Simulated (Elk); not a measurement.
## InTe: what the settings do to the optical spectrum

Aim: to see which settings the spectrum of InTe depends on, and what each costs.

Calculated with Elk 11.2.3 (patched build); DFT, PBEsol, all-electron APW+lo, Dirac cores, scalar-relativistic bands with second-variational spin-orbit coupling, independent-particle optical response without local fields.

## Step 1: The structure

The structure is cubic, space group Pm-3m (No. 221). The conventional cell has a = 3.610 Å, b = 3.610 Å, c = 3.610 Å, α = 90.00°, β = 90.00°, γ = 90.00°. Nearest to Te lie 8 In at 3.13 Å. In has 8 Te at 3.13 Å nearest. Farther neighbours and most contacts between anions are not listed.

As a file:

```cif
data_structure
_symmetry_space_group_name_H-M 'P 1'
_symmetry_Int_Tables_number 1
_cell_length_a 3.6100
_cell_length_b 3.6100
_cell_length_c 3.6100
_cell_angle_alpha 90.000
_cell_angle_beta 90.000
_cell_angle_gamma 90.000
_cell_volume 47.05
loop_
_atom_site_label
_atom_site_type_symbol
_atom_site_fract_x
_atom_site_fract_y
_atom_site_fract_z
_atom_site_occupancy
Te1 Te 0.50000 0.50000 0.50000 1
In2 In 0.00000 0.00000 0.00000 1
```

## Step 2: Ground state

First the ground state: is it a metal or has it a gap?

This step: DFT, PBEsol, all-electron APW+lo, Dirac cores, scalar-relativistic bands with second-variational spin-orbit coupling, ground state (Elk 11.2.3 (patched build)).

Input file elk.in:

```
tasks
  0
  120

xctype
  22

nempty
  14

lorbcnd
  .true.

rgkmax
  7.0

spinorb
  .true.

swidth
  0.0018375

maxscl
  100

epsengy
  1e-05

sppath
  './'

avec
  6.821911309899 0.000000000000 0.000000000000
  0.000000000000 6.821911309899 0.000000000000
  0.000000000000 0.000000000000 6.821911309899

atoms
  2
  'Te.in'
  1
  0.500000000000 0.500000000000 0.500000000000   0.000 0.000 0.000
  'In.in'
  1
  0.000000000000 0.000000000000 0.000000000000   0.000 0.000 0.000

ngridk
  7 7 7

vkloff
  0.2500 0.5000 0.6250
```

Launch:

```bash
$ OMP_NUM_THREADS=2 elk
```

Numbers of over 12 decimals in the logs are rounded to 6 here.

Log:

```text
┌─────────────────────────┐
│ Elk code version 11.2.3 │
└─────────────────────────┘

All units are atomic (Hartree, Bohr, etc.)

┌─────────────────────────────────────────────────┐
│ Ground-state run starting from atomic densities │
└─────────────────────────────────────────────────┘

Lattice vectors :
   6.821911310       0.000000000       0.000000000
   0.000000000       6.821911310       0.000000000
   0.000000000       0.000000000       6.821911310

Reciprocal lattice vectors :
  0.9210300489       0.000000000       0.000000000
[...]
species : 1 (Te)
   atom 1                    :   0.1402918653E-22 -0.2088187894E-23 -0.4482929024E-23
  species : 2 (In)
   atom 1                    :  -0.7991365754E-23  0.1805017672E-24 -0.3623392382E-25
 total in muffin-tins        :   0.6037820780E-23 -0.1907686127E-23 -0.4519162947E-23
 total moment                :   0.2599924923E-22  0.7718066236E-23 -0.1473833461E-22

┌──────────────────────────────┐
│ Self-consistent loop stopped │
└──────────────────────────────┘

Warning : core states of species 1 leak from the muffin-tin :   0.4064546070E-03

Warning : core states of species 2 leak from the muffin-tin :   0.1304878929E-03

Wrote STATE.OUT
[key lines of the parts left out:]
total energy                :     -12674.615738875
```

Elapsed: 8.6 min, on 2 threads of Arm Neoverse V2, shared host; peak memory 0.24 GiB; 17 min of CPU time.

This step gave:

* total energy: -12675 Ha
* Fermi energy: 8.069 eV
* DOS at the Fermi level: 1.257 states/eV/cell
* total moment: 2.60e-23, 7.72e-24, -1.47e-23 μB

There are states at the Fermi level within the smearing, so the occupations stay smeared and the carriers get a Drude term.

## Step 3: Independent particles

The spectrum is a sum over vertical transitions between filled and empty bands at the fixed density, so many empty bands are needed.

This step: DFT, PBEsol, all-electron APW+lo, Dirac cores, scalar-relativistic bands with second-variational spin-orbit coupling, independent-particle optical response without local fields (Elk 11.2.3 (patched build)).

elk.in: that of step 2 with these lines changed.

```diff
@@ -1,4 +1,9 @@
 tasks
-  0
-  120
+  121
+
+optcomp
+  1 1
+
+intraband
+  .true.
 
@@ -20,9 +25,7 @@
 swidth
-  0.0018375
+  0.0073499
 
-maxscl
-  100
-
-epsengy
-  1e-05
+wplot
+  400 100 0
+  0.0 0.55124
```

Launch:

```bash
$ OMP_NUM_THREADS=2 elk
```

Log:

```text
┌─────────────────────────────────┐
│ Elk code version 11.2.3 started │
└─────────────────────────────────┘

Info(readinput): the functional depends on the density's gradient
 muffin-tin radial points multiplied by    2.00000
 (not where nrmtscf is given)

┌────────────────────┐
│ Current task : 121 │
└────────────────────┘

Warning(chksvso): spin-orbit splittings by the second variation are low [figures from our tests cut]: local-orbitals by j (lorbdm 7 and 8, zora) mend levels alone

Info(findsymcrys): atomic basis shift (lattice) :
  0.5000000000      0.5000000000      0.5000000000
See GEOMETRY.OUT for new atomic positions

Info(dielectric):
 dielectric tensor written to EPSILON_ij.OUT
 optical conductivity written to SIGMA_ij.OUT
 plasma frequency written to PLASMA_ij.OUT
 for components
  i = 1, j = 1

┌──────────────────┐
│ Elk code stopped │
└──────────────────┘
```

Elapsed: 4.5 s, on 2 threads; peak memory 0.04 GiB.

Numbers from this step:

```
Drude plasma energy, first axis : 8.188 eV
```

Sum at mesh points, not converged in k. The Im ε, E ∥ x by photon energy; read off at these points:

```csv
photon energy (eV),"Im ε, E ∥ x"
0.50,154
1.00,28.4
1.50,15.2
2.00,27.6
2.14,28.6
2.50,21.4
3.00,17.0
3.41,20.2
3.50,19.4
4.00,12.3
4.50,8.33
5.00,5.53
5.50,6.25
6.00,4.48
6.50,3.50
7.00,2.47
7.50,2.56
8.00,1.87
8.50,1.34
9.00,0.964
9.50,0.912
10.00,1.07
10.50,0.842
11.00,0.658
11.50,0.683
12.00,0.551
12.50,0.536
13.00,0.491
13.50,0.492
14.00,0.410
14.50,0.399
```

## Step 4: Loss at larger momentum

The inverse dielectric function at finite momentum is what electrons and inelastic X-rays measure.

This step: DFT, PBEsol, all-electron APW+lo, Dirac cores, scalar-relativistic bands with second-variational spin-orbit coupling, RPA, finite momentum transfer (Elk 11.2.3 (patched build)).

elk.in: that of step 3 with these lines changed.

```diff
@@ -1,9 +1,12 @@
 tasks
-  121
+  320
 
-optcomp
-  1 1
+fxctype
+  1
 
-intraband
-  .true.
+gmaxrf
+  3
+
+vecql
+  0.714285714286 0.000000000000 0.000000000000
 
@@ -29,3 +32,3 @@
   400 100 0
-  0.0 0.55124
+  0.0 1.46997
```

Launch:

```bash
$ OMP_NUM_THREADS=2 elk
```

Log:

```text

```

Wall time 11 min (2 threads); peak memory 0.15 GiB.

The run was cut off at its time limit.

## Step 5: Loss at finite momentum

This step: DFT, PBEsol, all-electron APW+lo, Dirac cores, scalar-relativistic bands with second-variational spin-orbit coupling, linear-response TDDFT with the ALDA kernel, finite momentum transfer (Elk 11.2.3 (patched build)).

elk.in: that of step 4 with these lines changed.

```diff
@@ -4,3 +4,3 @@
 fxctype
-  1
+  3
 
@@ -10,3 +10,3 @@
 vecql
-  0.714285714286 0.000000000000 0.000000000000
+  0.000000000000 0.000000000000 0.142857142857
 
@@ -32,3 +32,3 @@
   400 100 0
-  0.0 1.46997
+  0.0 1.10248
```

Launch:

```bash
$ OMP_NUM_THREADS=2 elk
```

Log:

```text

```

Elapsed: 11 min, on 2 threads; peak memory 0.15 GiB.

The run was cut off at its time limit.

## Step 6: Ground state for the next step

The same ground state, with the settings of the next step.

This step: DFT, PBEsol, all-electron APW+lo, Dirac cores, scalar-relativistic bands with second-variational spin-orbit coupling, ground state (Elk 11.2.3 (patched build)).

elk.in: that of step 5 with these lines changed.

```diff
@@ -1,12 +1,4 @@
 tasks
-  320
-
-fxctype
-  3
-
-gmaxrf
-  3
-
-vecql
-  0.000000000000 0.000000000000 0.142857142857
+  1
+  120
 
@@ -28,7 +20,9 @@
 swidth
-  0.0073499
+  0.0018375
 
-wplot
-  400 100 0
-  0.0 1.10248
+maxscl
+  100
+
+epsengy
+  1e-05
 
@@ -52,3 +46,3 @@
 ngridk
-  7 7 7
+  4 4 4
```

Launch:

```bash
$ OMP_NUM_THREADS=2 elk
```

Log:

```text
: 11 │
└──────────────────┘

Energies :
 Fermi                       :     0.296209
 sum of occupied eigenvalues :     -7659.1219087557
 electron kinetic            :      13362.044001636
 core electron kinetic       :      12982.745190775
 Coulomb                     :     -25705.983787787
 Coulomb potential           :     -20586.375292789
 nuclear-nuclear             :     -1361.1338886525
 electron-nuclear            :     -28133.627929257
 Hartree                     :      3788.7780301229
[...]
species : 1 (Te)
   atom 1                    :  -0.6003425057E-23  0.4494676541E-23 -0.1240403364E-22
  species : 2 (In)
   atom 1                    :  -0.5629576517E-23 -0.3109245204E-23  0.1773949981E-23
 total in muffin-tins        :  -0.1163300157E-22  0.1385431338E-23 -0.1063008366E-22
 total moment                :   0.2423942831E-22  0.2944206074E-22 -0.2092932622E-22

┌──────────────────────────────┐
│ Self-consistent loop stopped │
└──────────────────────────────┘

Warning : core states of species 1 leak from the muffin-tin :   0.4067736157E-03

Warning : core states of species 2 leak from the muffin-tin :   0.1302669445E-03

Wrote STATE.OUT
[key lines of the parts left out:]
total energy                :     -12674.621513269
```

Elapsed: 71 s, on 2 threads; peak memory 0.17 GiB.

Numbers from this step:

- Fermi energy: 8.060 eV
- DOS at the Fermi level: 0.8064 states/eV/cell
- total moment: 2.42e-23, 2.94e-23, -2.09e-23 μB

## Step 7: Coarser mesh, 4×4×4

The spectrum is a sum over the zone, so the mesh is the first thing to converge.

This step: DFT, PBEsol, all-electron APW+lo, Dirac cores, scalar-relativistic bands with second-variational spin-orbit coupling, independent-particle optical response without local fields (Elk 11.2.3 (patched build)).

elk.in: that of step 6 with these lines changed.

```diff
@@ -1,4 +1,9 @@
 tasks
-  1
-  120
+  121
+
+optcomp
+  1 1
+
+intraband
+  .true.
 
@@ -20,9 +25,7 @@
 swidth
-  0.0018375
+  0.0073499
 
-maxscl
-  100
-
-epsengy
-  1e-05
+wplot
+  400 100 0
+  0.0 0.55124
```

Launch:

```bash
$ OMP_NUM_THREADS=2 elk
```

Log:

```text
┌─────────────────────────────────┐
│ Elk code version 11.2.3 started │
└─────────────────────────────────┘

Info(readinput): the functional depends on the density's gradient
 muffin-tin radial points multiplied by    2.00000
 (not where nrmtscf is given)

┌────────────────────┐
│ Current task : 121 │
└────────────────────┘

Warning(chksvso): spin-orbit splittings by the second variation are low [figures from our tests cut]: local-orbitals by j (lorbdm 7 and 8, zora) mend levels alone

Info(findsymcrys): atomic basis shift (lattice) :
  0.5000000000      0.5000000000      0.5000000000
See GEOMETRY.OUT for new atomic positions

Info(dielectric):
 dielectric tensor written to EPSILON_ij.OUT
 optical conductivity written to SIGMA_ij.OUT
 plasma frequency written to PLASMA_ij.OUT
 for components
  i = 1, j = 1

┌──────────────────┐
│ Elk code stopped │
└──────────────────┘
```

Wall time 1.3 s (2 threads); peak memory 0.04 GiB; 3.3 s of CPU time.

This step gave:

- Drude plasma energy, first axis: 8.098 eV

The sum runs over mesh points 0.44 Å⁻¹ apart with no interpolation, so peaks are partly noise of the mesh, and the Drude plasma energy, a sum over the Fermi surface, isn't converged.

The Im ε has structure finer than the step of the table below, so its rows give means over 0.5 eV, whole bins alone (the curve runs from 0.3 to 15.0 eV). Peaks (eV: height): base run 2.14: 28.6, 3.41: 20.2; coarser mesh, 4×4×4 2.33: 28.2, 3.64: 29.9.

The runs together. Im ε against photon energy; means over each step:

```csv
photon energy (eV),base run,"coarser mesh, 4×4×4"
1.0,31.4,22.1
1.5,16.6,11.0
2.0,26.5,16.7
2.5,21.3,26.6
3.0,17.4,15.8
3.5,18.7,22.8
4.0,12.2,16.8
4.5,8.11,6.47
5.0,5.80,4.25
5.5,6.25,4.43
6.0,4.81,4.16
6.5,3.47,5.85
7.0,2.57,3.16
7.5,2.52,1.91
8.0,1.92,1.38
8.5,1.36,1.16
9.0,0.968,0.797
9.5,0.917,0.772
10.0,1.06,0.848
10.5,0.868,1.32
11.0,0.668,0.975
11.5,0.669,0.663
12.0,0.560,0.472
12.5,0.540,0.471
13.0,0.508,0.556
13.5,0.484,0.429
14.0,0.418,0.397
14.5,0.407,0.365
```

The Drude plasma energy along the first axis goes from 8.19 to 8.10 eV, in 14 % of the base run's time with the bands' step included (this step alone took 1.3 s, against 4.5 s). Some of the saving comes from restarting its ground state from the converged density.

## Step 8: Results

```json
{
  "Drude plasma energy, first axis": "8.19 eV"
}
```

In words: The Drude plasma energy along the first axis moves in “coarser mesh, 4×4×4” (-1 %). Along x the bare Drude plasma energy is 8.2 eV; Re ε first rises through zero at 14.80 eV, higher, since interband strength adds to the carriers'. The carriers' damping of 0.2 eV is typed, not computed; at 0.8 eV the carriers give 49 % of Im ε along the first axis; the rest comes from the sum over bands, which at low energy also holds close bands and the noise of the mesh. In the base run the sum runs over mesh points 0.25 Å⁻¹ apart with no interpolation, so peaks are partly noise of the mesh, and the Drude plasma energy, a sum over the Fermi surface, isn't converged. Besides steps told in other documents, this task had 2 steps that ran out of time; those not told in a step above aren't shown.

[Machine, clock and banner lines and Python warnings are left out of the logs.]

[Logs are printed without paths, hosts, clocks, repeated set-up lines and the standing remarks that a program may print on its own settings, such as how far it seeks lower states.]

[Hosts, paths, dates, database ids (printed as entryN), source tags and the programs' standing remarks are cut or masked in the printed files.]
